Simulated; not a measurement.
TlBi2 (P6/mmm), space group P6/mmm: resistivity against temperature.

Level of theory: DFT PBEsol, scalar-relativistic, plane waves, PAW; PAW set soft_1. Settings: cutoff 420 eV, 6×6×6 k-mesh, Methfessel-Paxton occupations, smearing width 0.2 eV, 8×8×12 scattering mesh, 3×3×2 q-mesh, PAW set soft 1. The resistivity is not converged: the component that moves most changes by 41 % between the two finest meshes at 300 K. No spin–orbit coupling, which matters for Bi and Tl.

Phonon-limited, linearised Boltzmann equation on a 8x8x12 mesh. Resistivity against temperature; values in μΩ cm:

| temperature (K) | along x | along z |
| --- | --- | --- |
| 20 | 0.669 | 0.471 |
| 50 | 3.49 | 2.66 |
| 77 | 5.98 | 4.56 |
| 100 | 8.03 | 6.12 |
| 150 | 12.4 | 9.41 |
| 200 | 16.6 | 12.6 |
| 300 | 24.9 | 18.9 |
| 400 | 32.9 | 25.1 |
| 600 | 48.6 | 37.5 |
| 800 | 64.1 | 49.9 |

Q: What are the main numbers here, and why do they look so?

The resistivity is 24.9 μΩ cm at 300 K (along x), going as T^1.0 above 200 K; 18.9 μΩ cm at 300 K (along z), going as T^1.0 above 200 K. Above the Debye range the phonon population grows as T, and so does the scattering: the resistivity is close to linear in T.

Cost of the run (DFPT phonons and electron-phonon coupling, PBEsol, TlBi2, 3 atoms, k-mesh 6×6×6, cutoff 420 eV, q-mesh 3×3×2, dense mesh 8×8×12): 3.2 min of wall time on 4 threads of Arm Neoverse V1, shared host.

[Hosts, paths, dates, database ids (printed as entryN), source tags and the programs' standing remarks are cut or masked in the printed files.]
